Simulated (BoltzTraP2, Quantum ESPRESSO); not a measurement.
# LiF (Griceite): band edges, effective masses and transport

How do electrons and holes move in LiF (Griceite)? Find the band edges, their curvature and the transport coefficients against doping.

Calculated with Quantum ESPRESSO 7.5; DFT LDA, scalar-relativistic, plane waves, PseudoDojo norm-conserving pseudopotentials.

## Step 1: The starting structure

Symmetry: Fm-3m, No. 225, cubic system. The conventional cell has a = 4.028 Å, b = 4.028 Å, c = 4.028 Å, α = 90.00°, β = 90.00°, γ = 90.00°. Nearest to Li lie 6 F at 2.01 Å. Nearest to F lie 6 Li at 2.01 Å. Farther neighbours and most contacts between anions are not listed.

## Step 2: A first look on a coarse mesh

A cheap first run: it tells metal from semiconductor and sets the mesh and the occupations of what follows.

Input file probe.in:

```
&control
   calculation = 'scf'
   prefix = 'x'
   outdir = './tmp'
   pseudo_dir = './pseudo'
   tprnfor = .true.
   tstress = .true.
   verbosity = 'high'
/
&system
   ibrav = 0
   nat = 2
   ntyp = 2
   ecutwfc = 84.0
   occupations = 'smearing'
   smearing = 'gaussian'
   degauss = 0.01
/
&electrons
   conv_thr = 1.0d-07
   mixing_beta = 0.7
   electron_maxstep = 100
/
ATOMIC_SPECIES
 Li      6.9400  Li.upf
 F      18.9984  F.upf
CELL_PARAMETERS angstrom
     0.000000000    2.014000000    2.014000000
     2.014000000    0.000000000    2.014000000
     2.014000000    2.014000000    0.000000000
ATOMIC_POSITIONS crystal
 Li     0.000000000   0.000000000   0.000000000
 F      0.500000000   0.500000000   0.500000000
K_POINTS automatic
 8 8 8 0 0 0
```

Command:

```sh
> OMP_NUM_THREADS=1 mpirun -n 8 pw.x -nk 8 -in probe.in > probe.out
```

What it wrote:

```text
Program PWSCF v.7.5

     This program is part of the open-source Quantum ESPRESSO suite
     for quantum simulation of materials; please cite
         "P. Giannozzi et al., J. Phys.:Condens. Matter 21 395502 (2009);
         "P. Giannozzi et al., J. Phys.:Condens. Matter 29 465901 (2017);
         "P. Giannozzi et al., J. Chem. Phys. 152 154105 (2020);
     in publications or presentations arising from this work. More details at

     Message from routine setup:
     using ibrav=0 with symmetry is DISCOURAGED, use correct ibrav instead

     G-vector sticks info
     --------------------
     sticks:   dense  smooth     PW     G-vecs:    dense   smooth      PW
     Sum         673     673    211                11575    11575    1989

     Using Slab Decomposition

     bravais-lattice index     =            0
     lattice parameter (alat)  =       5.3824  a.u.
     unit-cell volume          =     110.2567 (a.u.)^3
     number of atoms/cell      =            2
     number of atomic types    =            2
     number of electrons       =        10.00
     number of Kohn-Sham states=            9
     kinetic-energy cutoff     =      84.0000  Ry
     charge density cutoff     =     336.0000  Ry
     scf convergence threshold =      1.0E-07
     mixing beta               =       0.7000
     number of iterations used =            8  plain     mixing
     Exchange-correlation= SLA  PW   NOGX NOGC
                           (   1   4   0   0   0   0   0)

     celldm(1)=   5.382367  celldm(2)=   0.000000  celldm(3)=   0.000000
     celldm(4)=   0.000000  celldm(5)=   0.000000  celldm(6)=   0.000000

     crystal axes: (cart. coord. in units of alat)
               a(1) = (   0.000000   0.707107   0.707107 )
               a(2) = (   0.707107   0.000000   0.707107 )
               a(3) = (   0.707107   0.707107   0.000000 )

     reciprocal axes: (cart. coord. in units 2 pi/alat)
               b(1) = ( -0.707107  0.707107  0.707107 )
               b(2) = (  0.707107 -0.707107  0.707107 )
               b(3) = (  0.707107  0.707107 -0.707107 )

     PseudoPot. # 1 for Li read from file:
     ./pseudo/Li.upf
     Pseudo is Norm-conserving, Zval =  3.0
     Using radial grid of 1944 points,  4 beta functions with:
                l(1) =   0
                l(2) =   0
                l(3) =   1
                l(4) =   1

     PseudoPot. # 2 for F  read from file:
     ./pseudo/F.upf
     Pseudo is Norm-conserving + core correction, Zval =  7.0
     Using radial grid of  824 points,  5 beta functions with:
                l(1) =   0
                l(2) =   0
                l(3) =   1
                l(4) =   1
                l(5) =   2

     atomic species   valence    mass     pseudopotential
     Li                3.00     6.94000     Li( 1.00)
     F                 7.00    18.99840     F ( 1.00)

     48 Sym. Ops., with inversion, found

                                    s                        frac. trans.

      isym =  1     identity

 cryst.   s( 1) = (     1          0          0      )
                  (     0          1          0      )
                  (     0          0          1      )

 cart.    s( 1) = (  1.0000000 -0.0000000  0.0000000 )
                  ( -0.0000000  1.0000000  0.0000000 )
                  ( -0.0000000  0.0000000  1.0000000 )

      isym =  2     180 deg rotation - cart. axis [0,0,1]

 cryst.   s( 2) = (     0          1         -1      )
                  (     1          0         -1      )
                  (     0          0         -1      )

 cart.    s( 2) = ( -1.0000000  0.0000000  0.0000000 )
                  (  0.0000000 -1.0000000  0.0000000 )
                  (  0.0000000 -0.0000000  1.0000000 )

      isym =  3     180 deg rotation - cart. axis [0,1,0]

 cryst.   s( 3) = (     0         -1          1      )
                  (     0         -1          0      )
                  (     1         -1          0      )

 cart.    s( 3) = ( -1.0000000 -0.0000000 -0.0000000 )
                  (  0.0000000  1.0000000 -0.0000000 )
                  (  0.0000000  0.0000000 -1.0000000 )

      isym =  4     180 deg rotation - cart. axis [1,0,0]

 cryst.   s( 4) = (    -1          0          0      )
                  (    -1          0          1      )
                  (    -1          1          0      )

 cart.    s( 4) = (  1.0000000  0.0000000 -0.0000000 )
                  ( -0.0000000 -1.0000000 -0.0000000 )
                  ( -0.0000000 -0.0000000 -1.0000000 )

      isym =  5     180 deg rotation - cart. axis [1,1,0]

 cryst.   s( 5) = (    -1          0          1      )
[...]
cart.    s( 5) = ( -0.0000000  1.0000000 -0.0000000 )
[...]
isym =  6     180 deg rotation - cart. axis [1,-1,0]

 cryst.   s( 6) = (     0         -1          0      )
[...]
cart.    s( 6) = (  0.0000000 -1.0000000 -0.0000000 )
[...]
isym =  7      90 deg rotation - cart. axis [0,0,-1]

 cryst.   s( 7) = (     0          1          0      )
[...]
cart.    s( 7) = (  0.0000000  1.0000000  0.0000000 )
[...]
isym =  8      90 deg rotation - cart. axis [0,0,1]

 cryst.   s( 8) = (     1          0         -1      )
[...]
cart.    s( 8) = ( -0.0000000 -1.0000000  0.0000000 )
[...]
isym =  9     180 deg rotation - cart. axis [1,0,1]

 cryst.   s( 9) = (    -1          1          0      )
[...]
cart.    s( 9) = (  0.0000000  0.0000000  1.0000000 )
[...]
isym = 10     180 deg rotation - cart. axis [-1,0,1]

 cryst.   s(10) = (     0          0         -1      )
[...]
cart.    s(10) = ( -0.0000000  0.0000000 -1.0000000 )
[...]
isym = 11      90 deg rotation - cart. axis [0,1,0]

 cryst.   s(11) = (     0          0          1      )
[...]
cart.    s(11) = ( -0.0000000 -0.0000000  1.0000000 )
[...]
isym = 12      90 deg rotation - cart. axis [0,-1,0]

 cryst.   s(12) = (     1         -1          0      )
[...]
cart.    s(12) = (  0.0000000 -0.0000000 -1.0000000 )
[...]
isym = 13     180 deg rotation - cart. axis [0,1,1]

 cryst.   s(13) = (     1          0          0      )
[...]
cart.    s(13) = ( -1.0000000  0.0000000 -0.0000000 )
[...]
isym = 14     180 deg rotation - cart. axis [0,1,-1]

 cryst.   s(14) = (    -1          0          0      )
[...]
19.8121

     occupation numbers
     1.0000   1.0000   1.0000   1.0000   1.0000   0.0000   0.0000   0.0000
     0.0000

          k =-0.2652-0.4419 0.4419 (  1440 PWs)   bands (ev):

[...]
occupation numbers
[...]
k =-0.1768-0.3536 0.3536 (  1434 PWs)   bands (ev):

[...]
occupation numbers
[...]
k =-0.0884-0.2652 0.2652 (  1427 PWs)   bands (ev):

[...]
occupation numbers
[...]
k = 0.0000-0.1768 0.1768 (  1432 PWs)   bands (ev):

[...]
occupation numbers
[...]
k = 0.3536 0.0000 0.0000 (  1427 PWs)   bands (ev):

[...]
occupation numbers
[...]
k = 0.4419 0.0884-0.0884 (  1427 PWs)   bands (ev):

[...]
occupation numbers
[...]
k =-0.1768-0.5303 0.5303 (  1439 PWs)   bands (ev):

[...]
occupation numbers
[...]
k =-0.0884-0.4419 0.4419 (  1438 PWs)   bands (ev):

[...]
occupation numbers
[...]
k = 0.0000-0.3536 0.3536 (  1428 PWs)   bands (ev):

[...]
k = 0.5303-0.0000 0.0000 (  1431 PWs)   bands (ev):

[...]
k =-0.0884-0.6187 0.6187 (  1436 PWs)   bands (ev):

[...]
k = 0.0000-0.5303 0.5303 (  1448 PWs)   bands (ev):

[...]
k =-0.7071 0.0000 0.0000 (  1428 PWs)   bands (ev):

[...]
k = 0.3536 0.1768 0.0000 (  1421 PWs)   bands (ev):

[...]
occupation numbers
[...]
k =-0.2652-0.4419 0.6187 (  1436 PWs)   bands (ev):

[...]
occupation numbers
[...]
k =-0.1768-0.3536 0.5303 (  1440 PWs)   bands (ev):

[...]
occupation numbers
[...]
k =-0.1768-0.5303 0.7071 (  1436 PWs)   bands (ev):

[...]
occupation numbers
[...]
k =-0.0884-0.4419 0.6187 (  1435 PWs)   bands (ev):

   -39.0949 -18.3428  -1.9219  -1.1659  -0.2382  14.2586  15.4283  18.3171
    19.5446

     occupation numbers
     1.0000   1.0000   1.0000   1.0000   1.0000   0.0000   0.0000   0.0000
     0.0000

          k = 0.0000-0.3536 0.5303 (  1437 PWs)   bands (ev):

   -39.0976 -18.3830  -1.5534  -1.4177  -0.0961  13.7433  15.3269  18.7778
    19.4312

     occupation numbers
     1.0000   1.0000   1.0000   1.0000   1.0000   0.0000   0.0000   0.0000
     0.0000

          k =-0.7071 0.1768-0.0000 (  1428 PWs)   bands (ev):

   -39.0926 -18.2931  -2.3239  -0.8679  -0.4138  14.9618  15.8324  17.6348
    19.8437

     occupation numbers
     1.0000   1.0000   1.0000   1.0000   1.0000   0.0000   0.0000   0.0000
     0.0000

          k =-0.7071 0.3536 0.0000 (  1448 PWs)   bands (ev):

   -39.0919 -18.3084  -1.6353  -1.6353  -0.3039  15.1703  15.1703  17.5560
    19.4547

     occupation numbers
     1.0000   1.0000   1.0000   1.0000   1.0000   0.0000   0.0000   0.0000
     0.0000

     the Fermi energy is     4.7653 ev

!    total energy              =     -63.66078922 Ry
     estimated scf accuracy    <          6.8E-09 Ry
     smearing contrib. (-TS)   =      -0.00000000 Ry
     internal energy E=F+TS    =     -63.66078922 Ry

     The total energy is F=E-TS. E is the sum of the following terms:
     one-electron contribution =     -25.03607515 Ry
     hartree contribution      =      16.43506677 Ry
     xc contribution           =     -14.11150418 Ry
     ewald contribution        =     -40.94827666 Ry

     convergence has been achieved in   7 iterations

     Forces acting on atoms (cartesian axes, Ry/au):

     atom    1 type  1   force =    -0.00000000   -0.00000000    0.00000000
     atom    2 type  2   force =     0.00000000    0.00000000   -0.00000000
     The non-local contrib.  to forces
     atom    1 type  1   force =    -0.00000000   -0.00000000    0.00000000
     atom    2 type  2   force =     0.00000000   -0.00000000    0.00000000
     The ionic contribution  to forces
     atom    1 type  1   force =     0.00000000    0.00000000    0.00000000
     atom    2 type  2   force =     0.00000000    0.00000000    0.00000000
     The local contribution  to forces
     atom    1 type  1   force =     0.00000000   -0.00000000   -0.00000000
     atom    2 type  2   force =    -0.00000000   -0.00000000   -0.00000000
     The core correction contribution to forces
     atom    1 type  1   force =     0.00000000    0.00000000    0.00000000
     atom    2 type  2   force =    -0.00000000   -0.00000000   -0.00000000
     The Hubbard contrib.    to forces
     atom    1 type  1   force =     0.00000000    0.00000000    0.00000000
     atom    2 type  2   force =     0.00000000    0.00000000    0.00000000
     The SCF correction term to forces
     atom    1 type  1   force =     0.00000000   -0.00000000    0.00000000
     atom    2 type  2   force =     0.00000000   -0.00000000   -0.00000000

     Total force =     0.000000     Total SCF correction =     0.000000

     Computing stress (Cartesian axis) and pressure

          total   stress  (Ry/bohr**3)                   (kbar)     P=      -67.01
  -0.00045555  -0.00000000  -0.00000000          -67.01       -0.00       -0.00
  -0.00000000  -0.00045555  -0.00000000           -0.00      -67.01       -0.00
  -0.00000000  -0.00000000  -0.00045555           -0.00       -0.00      -67.01

     kinetic stress (kbar)  37997.30     -0.00     -0.00
                               -0.00  37997.30     -0.00
                               -0.00     -0.00  37997.30

     local   stress (kbar)  -8971.74      0.00      0.00
                                0.00  -8971.74      0.00
                                0.00      0.00  -8971.74

     nonloc. stress (kbar) -12490.35     -0.00     -0.00
                               -0.00 -12490.35     -0.00
                               -0.00     -0.00 -12490.35

     hartree stress (kbar)   7309.25     -0.00      0.00
                               -0.00   7309.25     -0.00
                                0.00     -0.00   7309.25

     exc-cor stress (kbar)  -3339.10      0.00      0.00
                                0.00  -3339.10      0.00
                                0.00      0.00  -3339.10

     corecor stress (kbar)  -2361.23      0.00      0.00
                                0.00  -2361.23      0.00
                                0.00      0.00  -2361.23

     ewald   stress (kbar) -18211.14     -0.00      0.00
                               -0.00 -18211.14      0.00
                                0.00      0.00 -18211.14

     hubbard stress (kbar)      0.00      0.00      0.00
                                0.00      0.00      0.00
                                0.00      0.00      0.00

     DFT-D   stress (kbar)      0.00      0.00      0.00
[...]
XDM     stress (kbar)      0.00      0.00      0.00
[...]
dft-nl  stress (kbar)      0.00      0.00      0.00
                                0.00      0.00      0.00
                                0.00      0.00      0.00

     TS-vdW  stress (kbar)      0.00      0.00      0.00
                                0.00      0.00      0.00
                                0.00      0.00      0.00

     MDB     stress (kbar)      0.00      0.00      0.00
                                0.00      0.00      0.00
                                0.00      0.00      0.00

     3D-RISM stress (kbar)      0.00      0.00      0.00
                                0.00      0.00      0.00
                                0.00      0.00      0.00

     Writing all to output data dir ./tmp/x.save/ :
     XML data file, charge density, pseudopotentials, collected wavefunctions

   JOB DONE.
```

Wall time 1.1 s (8 MPI ranks of Arm Neoverse V2, shared host); peak memory 0.08 GiB.

Numbers from this step:

```
free energy                  : -866.1492 eV
energy per atom              : -433.0746 eV
volume per atom              : 8.169 Å³
pressure                     : -6.701 GPa
gap on the ground-state mesh : 8.864 eV
```

The cell starts stretched (-6.7 GPa), and the mesh shows a gap of 8.86 eV.

[end of part 1 of 4]

[Launcher and loader lines and one remark on files are left out of these logs.]

[Logs are printed without paths, hosts, clocks, repeated set-up lines and the standing remarks that a program may print on its own settings, such as how far it seeks lower states.]

[Hosts, paths, dates, database ids (printed as entryN), source tags and the programs' standing remarks are cut or masked in the printed files.]
